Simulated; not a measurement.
# Pb: what the settings do to the optical spectrum

Settings are changed, step by step, from a base run on Pb.

Main program and level: unnamed code; DFT, PBE, plane-wave PAW, default files, scalar-relativistic, independent-particle optical response without local fields.

**1. Set-up**

The structure is cubic, space group Fm-3m (No. 225). The conventional cell has a = 4.950 Å, b = 4.950 Å, c = 4.950 Å, α = 90.00°, β = 90.00°, γ = 90.00°. Nearest to Pb lie 12 Pb at 3.50 Å.

**2. Spectrum**

The spectrum is a sum over vertical transitions between filled and empty bands at the fixed density, so many empty bands are needed.

The input, input.yaml:

```yaml
crystal:
  lattice:
    - [0.0, 2.47502, 2.47502]
    - [2.47502, 0.0, 2.47502]
    - [2.47502, 2.47502, 0.0]
  atoms:
    - { symbol: Pb, position: [0.0, 0.0, 0.0] }
kpoints:
  mp_grid: { grid: [10, 10, 10] }
scf:
  occupations: { method: fermi_dirac, width: 0.05 }
hamiltonian:
  xc: pbe
  pseudopotentials: { kind: paw }
output:
  optics:
    e_range: [0, 20]
    de: 0.05
    sigma: 0.15
    drude_damping: 0.05
    nscf_kmesh: { grid: [12, 12, 12] }
    bands: { spectra_wanted_up_to: 20 }
```

On the command line:

```sh
$ dft run input.yaml --threads 4 --pin off --max-ram 8192MiB --backend cpu --events-out ev --progress --plain --runs-dir out
```

Numbers of over 12 decimals in the logs are rounded to 6 here.

Output:

```text
[...]
Crystal: 1 atoms, lattice volume = 30.323 Å³
Basis set: ecut = 420 eV, 609 PW (Γ)
Bands: 11, of which v1, the nominal top of the filled ones, is band 7 counted from 1 (6 counted from 0)
[...]
Space group: Fm-3m (ITA 225), of the structure as read, at distance tolerance 3.1e-5 Å
k-points: 47 of 1000
[...]
preconditioner: auto → none  [insulator: Δε(μ)=0.332 eV  Ē_g=19.960 eV  σ=0.050 eV  W_gap=0.60  n_scr=8 (ndim 8)  ℏωp=25.2 eV  f_vac=0.000  D(μ)=0.61/eV (n_scr^D=0)  ε∞_Penn≈2.6]
[...]
SCF 1 converged in 9 iterations: F = -11906.403594 eV  dr2 = 7.26e-13
[...]
SCF converged after 9 iterations
Free energy (F): -11906.403594 eV
[...]
Fermi energy:    11.015879 eV
[...]
(head of the table of spectra)
# intraband_term = drude
# n_periodic_directions = 3
# eps1_interband_at_0(xx yy zz xy xz yz) = 19.149687 19.149687 19.149687 -0.000000 0.000000 0.000000
# eps1_interband_at_0_completed(xx yy zz) = 19.225194 19.225194 19.225194
# k_sum = mesh_cells
# eps2_relative_error = 0.0031
# drude_weight_relative_error = 0.0107
# eps1_interband_at_0_relative_error = 0.0037
# f_sum_interband_n_eff(xx yy zz) = 11.687972 11.687972 11.687972
# f_sum_interband_n_eff_momentum_only(xx yy zz) = 5.363374 5.363374 5.363374
# fermi_ev = 11.002070
# fermi_mp_grid = 12 12 12
# fermi_mp_shift = 0 0 0
# occupation_method = fermi_dirac
# smearing_width_ev = 5e-2
# drude_damping_ev = 5e-2
# drude_plasma_energy_squared_ev2(xx yy zz xy xz yz) = 88.806457 88.806457 88.806457 0.000000 0.000000 0.000000
# drude_plasma_energy_ev(xx yy zz) = 9.423718 9.423718 9.423718
# f_sum_intraband_n_eff(xx yy zz) = 1.952972 1.952972 1.952972
# f_sum_n_eff(xx yy zz) = 13.640944 13.640944 13.640944 of n_electrons = 14.000000
```

Run time: 6.2 s. Hardware: 4 threads of Arm Neoverse V1, shared host; peak memory 0.74 GiB; 22 s of CPU time.

Read-outs, printed or worked out from the files:

```
main peak of the optical conductivity above 1 eV, first axis : 2.634 eV
centre of weight of the strongest loss peak in the window    : 12.43 eV
Drude plasma energy, first axis                              : 9.424 eV
bands summed                                                 : 25
spectra valid up to                                          : 29.77 eV
program's estimate of the k-sum error in Im epsilon          : 0.31 %
electrons in the f-sum                                       : 13.64
```

Table of Im ε, any direction by photon energy; read off at these points:

photon energy (eV), Im ε, any direction and a bar:
```
     0.50         36 ##############################
     1.00         12 ##########
     1.50         17 ##############
     1.85         32 ###########################
     2.00         30 #########################
     2.50         24 ####################
     3.00         13 ###########
     3.50          9 ########
     4.00          5 ####
     4.50          3 ##
     5.00          1 #
     5.50          1 #
     6.00          1 
     6.50          1 
     7.00          1 #
     7.50          1 #
     8.00          1 #
     8.50          1 #
     9.00          1 #
     9.50          1 #
    10.00          1 #
    10.50          1 
    11.00          1 
    11.50          0 
    12.00          0 
    12.50          0 
    13.00          0 
    13.50          0 
    14.00          0 
    14.50          0 
    15.00          0 
    15.50          0 
    16.00          0 
    16.50          0 
    17.00          0 
    17.50          1 
    18.00          1 
    18.50          1 
    19.00          1 #
    19.50          1 
    20.00          1
```

The Im ε, any direction has a distinct peak at 1.85 eV. 

**3. Functional LDA**

The cell stays as it is, so only the potential changes with the functional.

This step: DFT, LDA, plane-wave PAW, default files, scalar-relativistic, independent-particle optical response without local fields.

input.yaml, as its differences from that of step 2:

```diff
@@ -12,3 +12,3 @@
 hamiltonian:
-  xc: pbe
+  xc: lda
   pseudopotentials: { kind: paw }
```

Output:

```text
[...]
Crystal: 1 atoms, lattice volume = 30.323 Å³
Basis set: ecut = 420 eV, 609 PW (Γ)
Bands: 11, of which v1, the nominal top of the filled ones, is band 7 counted from 1 (6 counted from 0)
[...]
k-points: 47 of 1000
[...]
SCF 1 converged in 7 iterations: F = -11602.347068 eV  dr2 = 2.48e-12
[...]
SCF converged after 7 iterations
Free energy (F): -11602.347068 eV
[...]
Fermi energy:    10.627916 eV
[...]
(head of the table of spectra)
# intraband_term = drude
# n_periodic_directions = 3
[...]
# eps1_interband_at_0_completed(xx yy zz) = 18.777846 18.777846 18.777846
# k_sum = mesh_cells
# eps2_relative_error = 0.0030
# drude_weight_relative_error = 0.0079
# eps1_interband_at_0_relative_error = 0.0037
# f_sum_interband_n_eff(xx yy zz) = 11.758491 11.758491 11.758491
# f_sum_interband_n_eff_momentum_only(xx yy zz) = 5.411925 5.411925 5.411925
# fermi_ev = 10.618898
# fermi_mp_grid = 12 12 12
# fermi_mp_shift = 0 0 0
# occupation_method = fermi_dirac
# smearing_width_ev = 5e-2
# drude_damping_ev = 5e-2
[...]
# drude_plasma_energy_ev(xx yy zz) = 9.358060 9.358060 9.358060
# f_sum_intraband_n_eff(xx yy zz) = 1.925853 1.925853 1.925853
# f_sum_n_eff(xx yy zz) = 13.684345 13.684345 13.684345 of n_electrons = 14.000000
```

Elapsed: 6.1 s, on 4 threads; peak memory 0.74 GiB; 22 s of CPU time.

Numbers from this step:

- main peak of the optical conductivity above 1 eV, first axis: 2.653 eV
- centre of weight of the strongest loss peak in the window: 12.44 eV
- Drude plasma energy, first axis: 9.358 eV
- spectra valid up to: 29.82 eV
- program's estimate of the k-sum error in Im epsilon: 0.3 %
- electrons in the f-sum: 13.68

The Im ε has structure finer than the step of the table below, so its rows give means over 1 eV, whole bins alone (the curve runs from 0.3 to 20 eV). Peaks (eV: height): base run 1.9: 32.1; functional LDA 1.9: 31.9.

The runs together. Im ε against photon energy; means over each step:

```
photon energy (eV)  base run  functional LDA
                 1      15.2            14.6
                 2      26.4            26.0
                 3      15.5            15.6
                 4      5.29            5.39
                 5      1.59            1.60
                 6     0.695           0.710
                 7     0.815           0.731
                 8      1.16            1.18
                 9      1.11            1.15
                10     0.832           0.879
                11     0.590           0.627
                12     0.419           0.445
                13     0.329           0.346
                14     0.263           0.276
                15     0.189           0.197
                16     0.158           0.163
                17     0.376           0.448
                18     0.602           0.631
                19     0.717           0.742
```

The conductivity's main peak above 1 eV goes from 2.63 to 2.65 eV, the Drude plasma energy along the first axis goes from 9.42 to 9.36 eV and the centre of weight of the strongest loss peak stays at 12.4 eV, at about the same cost.

**4. Functional r2SCAN**

The geometry of step 2 again, with the functional and the cutoff changed.

One rung up from the GGA: a meta-GGA.

This step: DFT, r2SCAN, plane-wave PAW, default files, scalar-relativistic, independent-particle optical response without local fields.

input.yaml, as its differences from that of step 3:

```diff
@@ -12,3 +12,3 @@
 hamiltonian:
-  xc: lda
+  xc: r2scan
   pseudopotentials: { kind: paw }
```

Total energies of two functionals don't compare. The cutoff isn't typed and follows the default for these files.

Output:

```text
[...]
Crystal: 1 atoms, lattice volume = 30.323 Å³
Basis set: ecut = 500 eV, 749 PW (Γ), exchange–correlation on 108×108×108 points (64 copies of the dense FFT grid, shifted against one another)
Bands: 11, of which v1, the nominal top of the filled ones, is band 7 counted from 1 (6 counted from 0)
[...]
k-points: 47 of 1000
[...]
SCF 1 converged in 7 iterations: F = -11920.854295 eV  dr2 = 5.22e-13
[...]
SCF converged after 7 iterations
Free energy (F): -11920.854295 eV
[...]
Fermi energy:    10.953122 eV
[...]
(head of the table of spectra)
# intraband_term = drude
# n_periodic_directions = 3
[...]
# eps1_interband_at_0_completed(xx yy zz) = 17.802607 17.802607 17.802607
# k_sum = mesh_cells
# eps2_relative_error = 0.0010
# drude_weight_relative_error = 0.0060
# eps1_interband_at_0_relative_error = 0.0037
# f_sum_interband_n_eff(xx yy zz) = 12.291530 12.291530 12.291530
# f_sum_interband_n_eff_momentum_only(xx yy zz) = 5.143268 5.143268 5.143268
# fermi_ev = 10.947280
# fermi_mp_grid = 12 12 12
# fermi_mp_shift = 0 0 0
# occupation_method = fermi_dirac
# smearing_width_ev = 5e-2
# drude_damping_ev = 5e-2
[...]
# drude_plasma_energy_ev(xx yy zz) = 9.673442 9.673442 9.673442
# f_sum_intraband_n_eff(xx yy zz) = 2.057849 2.057849 2.057849
# f_sum_n_eff(xx yy zz) = 14.349380 14.349380 14.349380 of n_electrons = 14.000000
```

The job ended after 14 s (4 threads; peak memory 0.82 GiB).

Read-outs, printed or worked out from the files:

- main peak of the optical conductivity above 1 eV, first axis: 2.750 eV
- centre of weight of the strongest loss peak in the window: 12.85 eV
- Drude plasma energy, first axis: 9.673 eV
- spectra valid up to: 31.29 eV
- program's estimate of the k-sum error in Im epsilon: 0.1 %
- electrons in the f-sum: 14.35

The runs together. Im ε against photon energy; read off at these points:

```
photon energy (eV)  base run  functional r2SCAN
              0.50      35.9               37.2
              1.00      12.4               11.0
              1.50      17.3               15.9
              1.80      32.0               28.5
              1.85      32.1               28.5
              2.00      29.9               27.9
              2.50      24.1               21.6
              3.00      12.9               15.5
              3.50      9.22               9.28
              4.00      4.92               5.99
              4.50      2.69               3.30
              5.00      1.49               1.86
              5.50     0.894               1.06
              6.00     0.670              0.739
              6.50     0.583              0.606
              7.00     0.795              0.526
              7.50      1.16              0.871
              8.00      1.17               1.12
              8.50      1.13               1.09
              9.00      1.16               1.09
              9.50     0.958               1.08
             10.00     0.832              0.922
             10.50     0.705              0.803
             11.00     0.586              0.682
             11.50     0.491              0.572
             12.00     0.417              0.483
             12.50     0.360              0.412
             13.00     0.327              0.356
             13.50     0.309              0.320
             14.00     0.260              0.297
             14.50     0.217              0.263
             15.00     0.187              0.223
             15.50     0.169              0.190
             16.00     0.156              0.170
             16.50     0.150              0.155
             17.00     0.408              0.146
             17.50     0.574              0.225
             18.00     0.597              0.537
             18.50     0.650              0.566
             19.00     0.757              0.598
             19.50     0.692              0.694
             20.00     0.643              0.707
```

The conductivity's main peak above 1 eV goes from 2.63 to 2.75 eV, the Drude plasma energy along the first axis goes from 9.42 to 9.67 eV and the centre of weight of the strongest loss peak goes from 12.4 to 12.8 eV, at 2.2 times the base run's time.

**5. Spin-orbit coupling**

Spin-orbit coupling splits p, d and f bands, most on heavy atoms, and doubles the states to solve for.

This step: DFT, PBE, plane-wave PAW, default files, with spin-orbit coupling, independent-particle optical response without local fields.

input.yaml, as its differences from that of step 4:

```diff
@@ -12,4 +12,7 @@
 hamiltonian:
-  xc: r2scan
-  pseudopotentials: { kind: paw }
+  xc: pbe
+  pseudopotentials: { kind: paw_fr }
+magnetization:
+  noncollinear: true
+  spin_orbit: true
 output:
```

Output:

```text
[...]
Crystal: 1 atoms, lattice volume = 30.323 Å³
Basis set: ecut = 420 eV, 609 PW (Γ)
Bands: 22, of which v1, the nominal top of the filled ones, is band 14 counted from 1 (13 counted from 0)
[...]
k-points: 47 of 1000
[...]
SCF 1 converged in 8 iterations: F = -11945.091079 eV  dr2 = 9.69e-13
[...]
SCF converged after 8 iterations
Magnetization: |M| = 0.0000 μB,  M = (+0.0000, +0.0000, +0.0000) μB
[...]
Free energy (F): -11945.091079 eV
[...]
Fermi energy:    10.811988 eV
[...]
(head of the table of spectra)
# intraband_term = drude
# n_periodic_directions = 3
[...]
# eps1_interband_at_0_completed(xx yy zz) = 16.159233 16.159233 16.159233
# k_sum = mesh_cells
# eps2_relative_error = 0.0030
# drude_weight_relative_error = 0.0021
# eps1_interband_at_0_relative_error = 0.0037
# f_sum_interband_n_eff(xx yy zz) = 11.930047 11.930047 11.930047
# f_sum_interband_n_eff_momentum_only(xx yy zz) = 5.547182 5.547182 5.547182
# fermi_ev = 10.856137
# fermi_mp_grid = 12 12 12
# fermi_mp_shift = 0 0 0
# occupation_method = fermi_dirac
# smearing_width_ev = 5e-2
# drude_damping_ev = 5e-2
[...]
# drude_plasma_energy_ev(xx yy zz) = 8.760537 8.760537 8.760537
# f_sum_intraband_n_eff(xx yy zz) = 1.687769 1.687769 1.687769
# f_sum_n_eff(xx yy zz) = 13.617816 13.617816 13.617816 of n_electrons = 14.000000
```

Run time: 46 s. Hardware: 4 threads; peak memory 1.3 GiB.

This step gave:

```
main peak of the optical conductivity above 1 eV, first axis : 2.712 eV
centre of weight of the strongest loss peak in the window    : 12.34 eV
Drude plasma energy, first axis                              : 8.761 eV
bands summed                                                 : 50
spectra valid up to                                          : 29.97 eV
program's estimate of the k-sum error in Im epsilon          : 0.3 %
electrons in the f-sum                                       : 13.62
```

The runs together. Im ε against photon energy; read off at these points:

```csv
photon energy (eV),base run,spin-orbit coupling
0.50,35.9,30.4
1.00,12.4,7.39
1.50,17.3,11.5
1.85,32.1,20.8
2.00,29.9,27.7
2.10,26.6,29.1
2.50,24.1,24.5
3.00,12.9,15.5
3.50,9.22,6.94
4.00,4.92,7.39
4.50,2.69,4.18
5.00,1.49,2.35
5.50,0.894,1.37
6.00,0.670,0.855
6.50,0.583,0.817
7.00,0.795,1.16
7.50,1.16,1.45
8.00,1.17,1.36
8.50,1.13,1.19
9.00,1.16,1.26
9.50,0.958,1.13
10.00,0.832,0.951
10.50,0.705,0.777
11.00,0.586,0.644
11.50,0.491,0.539
12.00,0.417,0.456
12.50,0.360,0.395
13.00,0.327,0.340
13.50,0.309,0.313
14.00,0.260,0.300
14.50,0.217,0.268
15.00,0.187,0.222
15.50,0.169,0.245
16.00,0.156,0.473
16.50,0.150,0.485
17.00,0.408,0.485
17.50,0.574,0.466
18.00,0.597,0.540
18.50,0.650,0.722
19.00,0.757,0.676
19.50,0.692,0.643
20.00,0.643,0.596
```

The conductivity's main peak above 1 eV goes from 2.63 to 2.71 eV, the Drude plasma energy along the first axis goes from 9.42 to 8.76 eV and the centre of weight of the strongest loss peak goes from 12.4 to 12.3 eV, at 7.4 times the base run's time.

**6. Runs side by side**

Times are for 4 threads of Arm Neoverse V1, shared host. Results by setting:

| no. | run | Drude plasma energy, first axis (eV) | main peak of the optical conductivity above 1 eV, first axis (eV) | centre of weight of the strongest loss peak in the window (eV) | time | memory (GiB) |
| --- | --- | --- | --- | --- | --- | --- |
| 1 | spectrum | 9.424 | 2.634 | 12.43 | 6.2 s | 0.74 |
| 2 | functional LDA | 9.358 | 2.653 | 12.44 | 6.1 s | 0.74 |
| 3 | functional r2SCAN | 9.673 | 2.750 | 12.85 | 14 s | 0.82 |
| 4 | spin-orbit coupling | 8.761 | 2.712 | 12.34 | 46 s | 1.3 |

**7. What came out**

```
main peak of the optical conductivity above 1 eV, first axis          : 2.63 eV
Drude plasma energy, first axis                                       : 9.42 eV
centre of weight of the strongest loss peak in the window, first axis : 12.4 eV
```

**Reading.** The Drude plasma energy along the first axis moves most in “spin-orbit coupling” (-7 %) and “functional r2SCAN” (+3 %). It changes by under 1 % in “functional LDA”. Along x the bare Drude plasma energy is 9.4 eV; Re ε first rises through zero at 12.19 eV, higher, since interband strength adds to the carriers'. Across the runs of step 6 the Drude plasma energy, first axis runs from 8.76 eV (spin-orbit coupling) to 9.67 eV (functional r2SCAN), while the wall time spans a factor of 7.5. In the base run ε includes the program's bounded estimate of what the bands above those summed add. The carriers' damping of 0.05 eV is typed, not computed; at 0.8 eV the carriers give 58 % of Im ε along the first axis; the rest comes from the sum over bands, which at low energy also holds close bands and the noise of the mesh. Spin-orbit coupling is left out of the base run although heavy atoms are present. The Fermi-Dirac width of 0.05 eV acts as an electron temperature of 580 K in the carriers' term.

[Logs are printed without paths, hosts, clocks, repeated set-up lines and the standing remarks that a program may print on its own settings, such as how far it seeks lower states.]

[Hosts, paths, dates, database ids (printed as entryN), source tags and the programs' standing remarks are cut or masked in the printed files.]
